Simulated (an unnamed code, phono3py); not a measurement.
**Phonon transport in CaF2 (Fluorite, Fm-3m)**

Wanted: κ(T), lifetimes and mean free paths for CaF2 (Fluorite).

What experiment has found for this phase:
- thermal conductivity 9.76 W/m/K near room temperature (given in “Predicting the lattice thermal conductivity of solids by solving the Boltzmann transport equation: AFLOW - AAPL an automated, accurate and efficient framework”, 2017, arXiv:1611.05481)

Method: DFT LDA, scalar-relativistic, plane waves, PAW, in the unnamed code.

**1. The structure**

It takes space group Fm-3m (No. 225, cubic). Conventional cell: a = 5.462 Å, b = 5.462 Å, c = 5.462 Å, α = 90.00°, β = 90.00°, γ = 90.00°. Ca has 8 F at 2.37 Å nearest. F has 4 Ca at 2.37 Å nearest. Farther neighbours and most contacts between anions are not listed.

Coordinates:

```cif
data_structure
_symmetry_space_group_name_H-M 'P 1'
_symmetry_Int_Tables_number 1
_cell_length_a 3.8622
_cell_length_b 3.8622
_cell_length_c 3.8622
_cell_angle_alpha 60.000
_cell_angle_beta 60.000
_cell_angle_gamma 60.000
_cell_volume 40.74
loop_
_atom_site_label
_atom_site_type_symbol
_atom_site_fract_x
_atom_site_fract_y
_atom_site_fract_z
_atom_site_occupancy
Ca1 Ca 0.00000 0.00000 0.00000 1
F2 F 0.25000 0.25000 0.25000 1
F3 F 0.75000 0.75000 0.75000 1
```

**2. Probe on a coarse mesh**

Before spending time, one coarse run tells the gap and the pressure of the starting cell.

input.yaml

```yaml
crystal:
  lattice:
    - [0.0, 2.731, 2.731]
    - [2.731, 0.0, 2.731]
    - [2.731, 2.731, 0.0]
  atoms:
    - { symbol: Ca, position: [0.0, 0.0, 0.0] }
    - { symbol: F, position: [0.25, 0.25, 0.25] }
    - { symbol: F, position: [0.75, 0.75, 0.75] }
kpoints:
  mp_grid: { grid: [6, 6, 6] }
hamiltonian:
  xc: lda
scf:
  occupations: { method: gaussian, width: 0.1 }
output:
  forces: true
  stress: true
  eigenvalues: true
```

Started as:

```bash
$ dft run input.yaml --threads 16 --pin off --max-ram 30720MiB --backend cpu --events-out ev --progress --plain --runs-dir out
```

Numbers of over 12 decimals in the logs are rounded to 6 here.

Output:

```text
Engine: dft, aarch64-unknown-linux-gnu
Pseudopotentials: kind: paw
Pseudopotential: Ca, paw, valence charge 10, recommended cutoff 420 eV (normal), Ca.paw
Pseudopotential: F, paw, valence charge 7, recommended cutoff 420 eV (normal), F.paw
Functional definition: SPW92
  exchange = slater_x
  correlation = pw_c
Crystal: 3 atoms, lattice volume = 40.738 Å³
Basis set: ecut = 420 eV, 821 PW (Γ)
Bands: 16, of which v1, the nominal top of the filled ones, is band 12 counted from 1 (11 counted from 0)
Symmetry: 48 space group operations
Space group: Fm-3m (ITA 225), of the structure as read, at distance tolerance 3.4e-5 Å
k-points: 16 of 216
Non-local potential: Ca, projectors of the file, l = 0: 3, l = 1: 2, l = 2: 2
Non-local potential: F, projectors of the file, l = 0: 2, l = 1: 2, l = 2: 1
PAW form: soft (Blöchl's): semilocal exchange-correlation on the pseudo side does not see the compensation charge
PAW frozen core: Ca, regenerated for the run's functional, and the local potential with it (the file was generated under x = pbe(κ = 0.804, μ = 0.219515), c = pbe(β = 0.066725))
PAW frozen core: F, regenerated for the run's functional, and the local potential with it (the file was generated under x = pbe(κ = 0.804, μ = 0.219515), c = pbe(β = 0.066725))
PAW one-centre angular grid: Ca, 110 points (default); XC on 64 Gauss nodes
PAW one-centre angular grid: F, 110 points (default); XC on 64 Gauss nodes
Initial density: superposition of atomic densities (neutral atoms: chi_scale 0, normalization atom), corrected by the library's trained network
Initial wavefunctions: pseudopotential atomic-orbital guess
Functional: x = slater, c = lda
SCF iter   1: F=—  HF=-3366.626215 eV  |F-HF|=—  |Δ(HF+E_count)|=         —  Δρ=1.95e-2  dr2=1.12e-1  ethr=1.77e-3  ⟨swp⟩=6.2  Hψ=1488  notcnv=0
preconditioner: auto → none  [insulator: Δε(μ)=6.639 eV  Ē_g=17.980 eV  σ=0.100 eV  W_gap=1.00  n_scr=14 (ndim 8)  ℏωp=27.3 eV  f_vac=0.118  D(μ)=0.00/eV (n_scr^D=0)  ε∞_Penn≈3.3]
SCF iter   2: F=—  HF=-3366.599708 eV  |F-HF|=—  |Δ(HF+E_count)|=   2.65e-2  Δρ=1.09e-2  dr2=2.38e-2  ethr=4.66e-4  ⟨swp⟩=2.0  Hψ=612  notcnv=0
SCF iter   3: F=—  HF=-3366.592189 eV  |F-HF|=—  |Δ(HF+E_count)|=   7.52e-3  Δρ=1.97e-3  dr2=7.85e-4  ethr=9.92e-5  ⟨swp⟩=2.0  Hψ=424  notcnv=0
SCF iter   4: F=—  HF=-3366.591940 eV  |F-HF|=—  |Δ(HF+E_count)|=   2.49e-4  Δρ=4.36e-4  dr2=2.12e-5  ethr=3.27e-6  ⟨swp⟩=2.0  Hψ=428  notcnv=0
SCF iter   5: F=—  HF=-3366.591931 eV  |F-HF|=—  |Δ(HF+E_count)|=   9.04e-6  Δρ=3.10e-5  dr2=1.39e-7  ethr=8.81e-8  ⟨swp⟩=2.2  Hψ=376  notcnv=0
SCF iter   6: F=-3366.591931 eV  HF=-3366.591931 eV  |F-HF|=2.61e-9  |Δ(HF+E_count)|=   7.67e-9  Δρ=3.24e-6  dr2=3.04e-9  ethr=4.17e-10  ⟨swp⟩=5.0  Hψ=1138  notcnv=0
SCF 1 converged in 6 iterations: F = -3366.591931 eV  dr2 = 3.04e-9
  greatest PAW one-centre occupation: 0.996 electrons in one spin orbital (limit 2), on the Ca atom at site 0 (counted from 0), in its partial waves of l = 0
SCF converged after 6 iterations
Free energy (F): -3366.591931 eV
Harris-Foulkes:  -3366.591931 eV  (|F-HF|=2.61e-9)
Internal energy: -3366.591931 eV  (E = F + TS)
E sigma→0 (E₀):  -3366.591931 eV
Fermi energy:    6.353894 eV
--- Per-component energies (eV) ---
  E_band       = -193.090568
  E_kinetic    = 688.886225
  E_local      = -1787.314280  (includes V_loc(G=0)·N_el)
  E_nonlocal   = 218.035522
  E_hartree    = 630.499404
  E_xc         = -292.599883
  E_vxc        = -373.773578  (∫ρ·V_xc dr)
  E_paw        = -1191.222247  (= ΣΔE_a)
  E_vpaw       = -199.925575  (= ΣTr[D̂ρ^β])
  E_aug_tail   = 0.004021  (compensation charges beyond the density's cutoff)
  E_ewald      = -1633.390363
  E_core_change = 0.509669  (= ΣΔE_core)
  E_smearing   = -0.000000  (= −TS)
  E_closure    = -0.000000  (closes the sum)
  Σ components = -3366.591931   (vs F -3366.591931, Δ=0.00e0)
--- Forces (eV/Å), atoms counted from 1 ---
  atom   1  Ca    -0.00000000     0.00000000     0.00000000
  atom   2  F      0.00000000     0.00000000    -0.00000000
  atom   3  F      0.00000000    -0.00000000    -0.00000000
  max |Σ_I F_I| component: 6.94e-18 eV/Å
--- Stress (GPa, compression-positive) ---
       -6.452604       0.000000      -0.000000
        0.000000      -6.452604      -0.000000
       -0.000000       0.000000      -6.452604
  P = ⅓ Tr σ = -6.4526 GPa (-64.526 kbar)
--- Band table (eV; the first three rows and the last of 16) ---
  k-point 0: bands = [... 8 lower, 0.7286, 2.6314, 2.6314, 2.6314, 9.8157, 11.9369, 11.9369, 14.0858]
  k-point 1: bands = [... 8 lower, 0.9525, 2.3168, 2.5039, 2.5039, 10.4972, 11.9931, 11.9931, 13.8407]
  k-point 2: bands = [... 8 lower, 1.3810, 1.8090, 2.2216, 2.2216, 11.7575, 12.1037, 12.1037, 13.5616]
  k-point 15: bands = [... 8 lower, 1.5100, 2.1624, 2.5775, 2.8277, 11.0086, 12.5047, 12.6530, 13.0878]
```

It took 0.41 s on 16 threads of Arm Neoverse N1, shared host; peak memory 0.3 GiB.

Reading the cycles: dr2 is the Hartree energy of the density residual (eV), the measure of convergence; HF is the Harris–Foulkes estimate of the energy, which meets the free energy F at convergence.

Numbers from this step:

```yaml
pressure: -6.453 GPa
gap_on_the_k_mesh: 6.925 eV
volume_per_atom: 13.58 Å³
```

The start is under -6.5 GPa at this level and looks like an insulator or semiconductor on this mesh.

**3. Finding the static equilibrium**

Phonons are second derivatives about a minimum, so cell and atoms are relaxed first, inside the symmetry of the start.

input.yaml, the sections that differ from step 2:

```yaml
kpoints:
  mp_grid: { grid: [8, 8, 8] }
scf:
  occupations: { method: gaussian, width: 0.02 }
output:
  forces: true
  stress: true
  eigenvalues: true
  write_density: true
  write_potential: true
  elf: true
  volumetric_format: npy
relax:
  adjacent_minimum: "off"
  f_tol: 0.005
  max_steps: 80
  cell: { stress_tol: 0.05 }
# crystal, hamiltonian: as in step 2
```

Output:

```text
[...]
Crystal: 3 atoms, lattice volume = 40.738 Å³
Basis set: ecut = 420 eV, 821 PW (Γ)
Bands: 16, of which v1, the nominal top of the filled ones, is band 12 counted from 1 (11 counted from 0)
Symmetry: 48 space group operations
[...]
k-points: 29 of 512
[...]
SCF iter   1: F=—  HF=-3366.626207 eV  |F-HF|=—  |Δ(HF+E_count)|=         —  Δρ=1.95e-2  dr2=1.12e-1  ethr=1.77e-3  ⟨swp⟩=7.0  Hψ=2875  notcnv=0
[...]
SCF iter   6: F=-3366.591874 eV  HF=-3366.591874 eV  |F-HF|=2.98e-9  |Δ(HF+E_count)|=   8.69e-9  Δρ=3.42e-6  dr2=3.42e-9  ethr=4.17e-10  ⟨swp⟩=8.3  Hψ=2884  notcnv=0
SCF 1 converged in 6 iterations: F = -3366.591874 eV  dr2 = 3.42e-9
[...]
relax step   1: F+E_penalty+E_count = -3366.59187441 eV  Δ(F+E_penalty+E_count) = +0.000e0 eV  max|allowed force component| = 3.084e-18 eV/Å  Δτ_max = 0.0000 Å  P = -6.453 GPa  Ω = 40.738 Å³  (6 SCF iters, dr2 threshold 1.00e-7 eV, accepted)
Crystal: 3 atoms, lattice volume = 38.194 Å³
Basis set: ecut = 420 eV, 725 PW (Γ)
[...]
iter 1 solved again at ethr=6.03e-5 eV; its pass at ethr=3.10e-3 eV (dr2=1.45e-2 eV) is discarded
[...]
SCF iter   6: F=-3366.663766 eV  HF=-3366.663766 eV  |F-HF|=4.57e-9  |Δ(HF+E_count)|=   1.27e-7  Δρ=3.61e-6  dr2=4.83e-9  ethr=1.01e-9  ⟨swp⟩=5.8  Hψ=2773  notcnv=0
SCF 2 converged in 6 iterations: F = -3366.663766 eV  dr2 = 4.83e-9
relax step   2: F+E_penalty+E_count = -3366.66376600 eV  Δ(F+E_penalty+E_count) = -7.189e-2 eV  max|allowed force component| = 5.223e-17 eV/Å  Δτ_max = 0.0000 Å  P = -0.613 GPa  Ω = 38.194 Å³  energy of the carried Pulay correction = +1.343e-2 eV  (6 SCF iters, dr2 threshold 3.00e-7 eV, accepted)
Crystal: 3 atoms, lattice volume = 37.945 Å³
[...]
SCF iter   4: F=-3366.665556 eV  HF=-3366.665556 eV  |F-HF|=3.33e-8  |Δ(HF+E_count)|=   1.55e-6  Δρ=3.28e-5  dr2=2.36e-7  ethr=1.25e-9  ⟨swp⟩=6.8  Hψ=3025  notcnv=0
SCF 3 converged in 4 iterations: F = -3366.665556 eV  dr2 = 2.36e-7
relax step   3: F+E_penalty+E_count = -3366.66555629 eV  Δ(F+E_penalty+E_count) = -1.790e-3 eV  max|allowed force component| = 5.204e-17 eV/Å  Δτ_max = 0.0000 Å  P = +0.061 GPa  Ω = 37.945 Å³  energy of the carried Pulay correction = +1.479e-2 eV  (4 SCF iters, dr2 threshold 3.00e-7 eV, accepted)
[...]
relax step   4: F+E_penalty+E_count = -3366.66543720 eV  Δ(F+E_penalty+E_count) = +1.191e-4 eV  max|allowed force component| = 2.621e-17 eV/Å  Δτ_max = 0.0000 Å  P = +0.000 GPa  Ω = 37.968 Å³  energy of the carried Pulay correction = +1.467e-2 eV  (4 SCF iters, dr2 threshold 9.44e-9 eV, accepted)
[...]
relax step   5: F+E_penalty+E_count = -3366.65555052 eV  Δ(F+E_penalty+E_count) = +9.887e-3 eV  max|allowed force component| = 2.621e-17 eV/Å  Δτ_max = 0.0000 Å  P = -0.528 GPa  Ω = 37.968 Å³  stress off target by 5.28e-1 GPa  SCF on the basis re-selected at this cell (its energy is not comparable with the rows above)  (6 SCF iters)
[...]
relax step   6: F+E_penalty+E_count = -3366.65691758 eV  Δ(F+E_penalty+E_count) = -1.367e-3 eV  max|allowed force component| = 3.624e-17 eV/Å  Δτ_max = 0.0000 Å  P = +0.016 GPa  Ω = 37.773 Å³  energy of the carried Pulay correction = +1.056e-3 eV  (4 SCF iters, dr2 threshold 3.00e-7 eV, accepted)
[...]
SCF iter   1: F=—  HF=-3366.656055 eV  |F-HF|=—  |Δ(HF+E_count)|=         —  Δρ=4.92e-5  dr2=2.05e-7  ethr=1.06e-6  ⟨swp⟩=2.2  Hψ=3928  notcnv=0
eigensolver tolerance schedule: the retry pair's looser diagonalisation over-reported the residual by 1242.26 of it (diagonalisation noise at 0.74 of the residual, at the tolerance the schedule requests for it); recorded, not acted on — ethr = c·dr2/N_el stays at c = 1.0e-1
[...]
SCF iter   2: F=—  HF=-3366.656054 eV  |F-HF|=—  |Δ(HF+E_count)|=   1.25e-6  Δρ=2.07e-5  dr2=5.35e-8  ethr=8.55e-10  ⟨swp⟩=2.1  Hψ=799  notcnv=0
[...]
SCF iter   5: F=-3366.656054 eV  HF=-3366.656054 eV  |F-HF|=4.55e-12  |Δ(HF+E_count)|=  3.05e-11  Δρ=3.09e-7  dr2=8.58e-12  ethr=1.00e-12  ⟨swp⟩=4.0  Hψ=2207  notcnv=0
SCF 7 converged in 5 iterations: F = -3366.656054 eV  dr2 = 8.58e-12
relax step   7: F+E_penalty+E_count = -3366.65605355 eV  Δ(F+E_penalty+E_count) = +8.640e-4 eV  max|allowed force component| = 4.163e-17 eV/Å  Δτ_max = 0.0000 Å  P = -0.015 GPa  Ω = 37.773 Å³  stress off target by 1.45e-2 GPa  SCF on the basis re-selected at this cell (its energy is not comparable with the rows above)  (5 SCF iters)
[...]
SCF converged after 5 iterations
Free energy (F): -3366.656054 eV
[...]
Internal energy: -3366.656054 eV  (E = F + TS)
E sigma→0 (E₀):  -3366.656054 eV
Fermi energy:    7.343429 eV
[...]
--- Stress (GPa, compression-positive) ---
       -0.014514      -0.000000      -0.000000
       -0.000000      -0.014514       0.000000
       -0.000000       0.000000      -0.014514
  P = ⅓ Tr σ = -0.0145 GPa (-0.145 kbar)
--- Band table (eV; the first three rows and the last of 29) ---
  k-point 0: bands = [... 8 lower, 1.2400, 3.3821, 3.3821, 3.3821, 11.0337, 12.9762, 12.9762, 15.4554]
  k-point 1: bands = [... 8 lower, 1.3979, 3.1769, 3.3001, 3.3001, 11.4520, 13.0179, 13.0179, 15.2834]
  k-point 2: bands = [... 8 lower, 1.7685, 2.7502, 3.0965, 3.0965, 12.3734, 13.1148, 13.1148, 15.0017]
  k-point 28: bands = [... 8 lower, 2.5108, 2.5108, 3.3296, 3.5501, 12.0929, 13.6721, 13.9737, 13.9737]
--- Relaxed structure (5 steps of the walk, 5 accepted, 2 SCFs on fresh bases) ---
  F+E_penalty+E_count = -3366.65605355 eV   max|allowed force component| = 4.163e-17 eV/Å   (the final SCF, on the basis selected at the relaxed cell)
  cell:  # Å, volume = 37.7734 Å³
    - [0, 2.663088, 2.663088]
    - [2.663088, 0, 2.663088]
    - [2.663088, 2.663088, 0]
  atoms:
    - { symbol: Ca, position: [0, 0, 0] }
    - { symbol: F, position: [0.250000, 0.250000, 0.250000] }
    - { symbol: F, position: [0.75, 0.75, 0.75] }
```

Run time: 2.6 s. Hardware: 16 threads; peak memory 0.36 GiB.

The steps of the relaxation:

| step | energy less that of the first step (eV) | largest force component (eV/Å) | pressure (GPa) | volume (Å³) |
| --- | --- | --- | --- | --- |
| 1 | 0.0000 | 0.0000 | -6.45 | 40.74 |
| 2 | -0.0719 | 0.0000 | -0.61 | 38.19 |
| 3 | -0.0737 | 0.0000 | 0.06 | 37.95 |
| 4 | -0.0736 | 0.0000 | 0.00 | 37.97 |
| 5* | -0.0637 | 0.0000 | -0.53 | 37.97 |
| 6 | -0.0650 | 0.0000 | 0.02 | 37.77 |
| 7* | -0.0642 | 0.0000 | -0.01 | 37.77 |

Relaxation steps marked * repeat the geometry before them on a plane-wave basis chosen anew for their cell, so energy and pressure can jump there.

Forces are held to the 48 operations that the run works with; a distortion that breaks them can't arise in this run.

| conventional cell, symmetrised | before | after | change |
| --- | --- | --- | --- |
| a (Å) | 5.462 | 5.326 | -2.5 % |
| b (Å) | 5.462 | 5.326 | -2.5 % |
| c (Å) | 5.462 | 5.326 | -2.5 % |
| volume (Å³/atom) | 13.58 | 12.59 | -7.3 % |

Final coordinates:

```xyz
3
Lattice="0.0000 2.6631 2.6631 2.6631 0.0000 2.6631 2.6631 2.6631 0.0000" Properties=species:S:1:pos:R:3 pbc="T T T"
Ca    0.0000    0.0000    0.0000
F     1.3315    1.3315    1.3315
F     3.9946    3.9946    3.9946
```

This step gave:

```
pressure          : -0.01451 GPa
gap on the k-mesh : 7.381 eV
volume per atom   : 12.59 Å³
```

Valence density in the ac plane of a cell with a along [110], b along [-110] and c along [001] of the cube at fractional y = 0.000, with atoms of Ca and F within 0.2 Å of it. It is the smooth field of the valence electrons, not physical close to the nuclei.

Values in units of 1e0 e/Å³, 8 rows by 16 columns, each cell a mean:
```
4.1 1.5 0.3 0.4 0.5 0.3 0.8 3.4 4.1 1.5 0.3 0.4 0.5 0.3 0.8 3.4
0.3 0.2 0.8 5.5 7.6 1.7 0.2 0.3 0.3 0.2 0.8 5.5 7.6 1.7 0.2 0.3
0.0 0.1 0.5 3.7 5.1 1.2 0.1 0.0 0.0 0.1 0.5 3.7 5.1 1.2 0.1 0.0
0.0 0.0 0.1 0.2 0.2 0.1 0.0 0.0 0.0 0.0 0.1 0.2 0.2 0.1 0.0 0.0
0.0 0.0 0.1 0.4 0.5 0.2 0.0 0.0 0.0 0.0 0.1 0.4 0.5 0.2 0.0 0.0
0.0 0.1 0.7 5.5 7.6 1.7 0.2 0.0 0.0 0.1 0.7 5.5 7.6 1.7 0.2 0.0
0.8 0.3 0.6 3.7 5.1 1.2 0.3 0.6 0.8 0.3 0.6 3.7 5.1 1.2 0.3 0.6
5.2 2.0 0.3 0.2 0.3 0.2 1.1 4.4 5.2 2.0 0.3 0.2 0.3 0.2 1.1 4.4
```
Columns run along a (7.5 Å), rows up along c (5.3 Å), edges of the conventional cell, whose origin can differ from the input's. Atoms in or near the plane, at fractional coordinates: Ca at (0.00, 0.00), Ca at (0.50, 0.00), F at (0.25, 0.25), F at (0.75, 0.25), F at (0.25, 0.75), F at (0.75, 0.75).

Electrostatic potential energy in the ac plane of a cell with a along [110], b along [-110] and c along [001] of the cube at fractional y = 0.000, with atoms of Ca and F within 0.2 Å of it. With pseudopotentials it is smooth inside the atoms' cores, unlike the true potential.

Ten even steps from '_' (-46 eV) to '@' (11 eV), each cell a mean:
```
__..**%%@@@@@@%%**..____==##@@@@@@@@##--__
--++%%@@%%##%%@@%%++--==**%%@@####@@%%**==
##%%@@%%--..--%%@@%%##%%%%@@++::::**@@%%%%
@@@@@@##::..::##@@@@@@@@@@@@==....++@@@@@@
@@@@@@@@++--++@@@@@@@@@@@@@@##====##@@@@@@
@@@@@@@@@@@@@@@@@@@@@@@@@@@@@@@@@@@@@@@@@@
@@@@@@@@@@@@@@@@@@@@@@@@@@@@@@@@@@@@@@@@@@
@@@@@@@@@@@@@@@@@@@@@@@@@@@@@@@@@@@@@@@@@@
@@@@@@@@%%##%%@@@@@@@@@@@@@@@@####@@@@@@@@
@@@@@@%%--::--%%@@@@@@@@@@@@**::::**@@@@@@
%%@@@@##::..::##@@@@%%@@@@@@==....++@@@@@@
**##%%%%++--++@@%%##****%%@@##====##@@%%**
..--##@@@@@@@@@@##--..::++%%@@@@@@@@%%++..
__..++%%@@@@@@%%++______--##@@@@@@@@##--__
```
Columns run along a (7.5 Å; values clipped at the 3rd and 97th percentile), rows up along c (5.3 Å), edges of the conventional cell, whose origin can differ from the input's. Atoms in or near the plane, at fractional coordinates: Ca at (0.00, 0.00), Ca at (0.50, 0.00), F at (0.25, 0.25), F at (0.75, 0.25), F at (0.25, 0.75), F at (0.75, 0.75).

ELF in the ac plane of a cell with a along [110], b along [-110] and c along [001] of the cube at fractional y = 0.000, with atoms of Ca and F within 0.2 Å of it. It is the smooth field of the valence electrons, not physical close to the nuclei.

Values, 8 rows by 16 columns, each cell a mean:
```
0.83 0.65 0.19 0.39 0.45 0.24 0.46 0.81 0.83 0.65 0.19 0.39 0.45 0.24 0.46 0.81
0.29 0.14 0.55 0.74 0.69 0.69 0.23 0.24 0.29 0.14 0.55 0.74 0.69 0.69 0.23 0.24
0.01 0.15 0.60 0.75 0.74 0.70 0.29 0.02 0.01 0.15 0.60 0.75 0.74 0.70 0.29 0.02
0.01 0.04 0.15 0.27 0.29 0.19 0.06 0.01 0.01 0.04 0.15 0.27 0.29 0.19 0.06 0.01
0.01 0.05 0.25 0.44 0.47 0.34 0.12 0.01 0.01 0.05 0.25 0.44 0.47 0.34 0.12 0.01
0.02 0.15 0.64 0.74 0.69 0.74 0.31 0.02 0.02 0.15 0.64 0.74 0.69 0.74 0.31 0.02
0.48 0.24 0.45 0.74 0.74 0.62 0.19 0.41 0.48 0.24 0.45 0.74 0.74 0.62 0.19 0.41
0.82 0.73 0.21 0.23 0.27 0.13 0.56 0.83 0.82 0.73 0.21 0.23 0.27 0.13 0.56 0.83
```
Columns run along a (7.5 Å), rows up along c (5.3 Å), edges of the conventional cell, whose origin can differ from the input's. Atoms in or near the plane, at fractional coordinates: Ca at (0.00, 0.00), Ca at (0.50, 0.00), F at (0.25, 0.25), F at (0.75, 0.25), F at (0.25, 0.75), F at (0.75, 0.75).

The relaxation ends with a pressure of -0.01 GPa.

**4. Tight relaxation**

The thresholds are tightened for a last relaxation ahead of the phonons, and where mesh or smearing change with them the cell follows.

input.yaml

```yaml
crystal:
  lattice:
    - [0.0, 2.6630876877, 2.6630876877]
    - [2.6630876877, 0.0, 2.6630876877]
    - [2.6630876877, 2.6630876877, 0.0]
  atoms:
    - { symbol: Ca, position: [0.0, 0.0, 0.0] }
    - { symbol: F, position: [0.25, 0.25, 0.25] }
    - { symbol: F, position: [0.75, 0.75, 0.75] }
kpoints:
  mp_grid: { grid: [9, 9, 9] }
hamiltonian:
  xc: lda
scf:
  occupations: { method: fixed }
output:
  forces: true
  stress: true
  eigenvalues: true
relax:
  adjacent_minimum: "off"
  f_tol: 0.001
  max_steps: 60
  cell: { stress_tol: 0.01 }
```

Output:

```text
[...]
Crystal: 3 atoms, lattice volume = 37.773 Å³
Basis set: ecut = 420 eV, 725 PW (Γ)
Bands: 16, of which v1, the nominal top of the filled ones, is band 12 counted from 1 (11 counted from 0)
Symmetry: 48 space group operations
[...]
k-points: 35 of 729
[...]
k-point 34: bands = [... 8 lower, 2.3757, 2.6232, 3.3239, 3.4965, 12.1070, 13.6571, 13.9266, 14.0883]
--- Relaxed structure (2 steps of the walk, 2 accepted, 1 SCFs on fresh bases) ---
[...]
cell:  # Å, volume = 37.7689 Å³
    - [0, 2.662982, 2.662982]
    - [2.662982, 0.0, 2.662982]
    - [2.662982, 2.662982, 0]
  atoms:
    - { symbol: Ca, position: [0, 0, 0] }
    - { symbol: F, position: [0.25, 0.25, 0.25] }
    - { symbol: F, position: [0.75, 0.75, 0.75] }
[key lines of the parts left out:]
SCF converged after 6 iterations
Free energy (F): -3366.655828 eV
Fermi energy:    3.633684 eV
P = ⅓ Tr σ = -0.0038 GPa (-0.038 kbar)
```

Wall time 1.2 s (16 threads); peak memory 0.35 GiB; 8.8 s of CPU time.

Little changed from the start: no atom moved by 0.005 Å and no cell edge by 0.1 %.

This step gave:

| Quantity | Value |
| --- | --- |
| pressure | -0.003809 GPa |
| gap on the k-mesh | 7.402 eV |

The residual pressure is -0.0038 GPa, small enough for phonons.

(Continued in part 2 of 4.)

[Logs are printed without paths, hosts, clocks, repeated set-up lines and the standing remarks that a program may print on its own settings, such as how far it seeks lower states.]

[Hosts, paths, dates, database ids (printed as entryN), source tags and the programs' standing remarks are cut or masked in the printed files.]

[A step with changed settings may run another functional than the one named; its input shows which.]
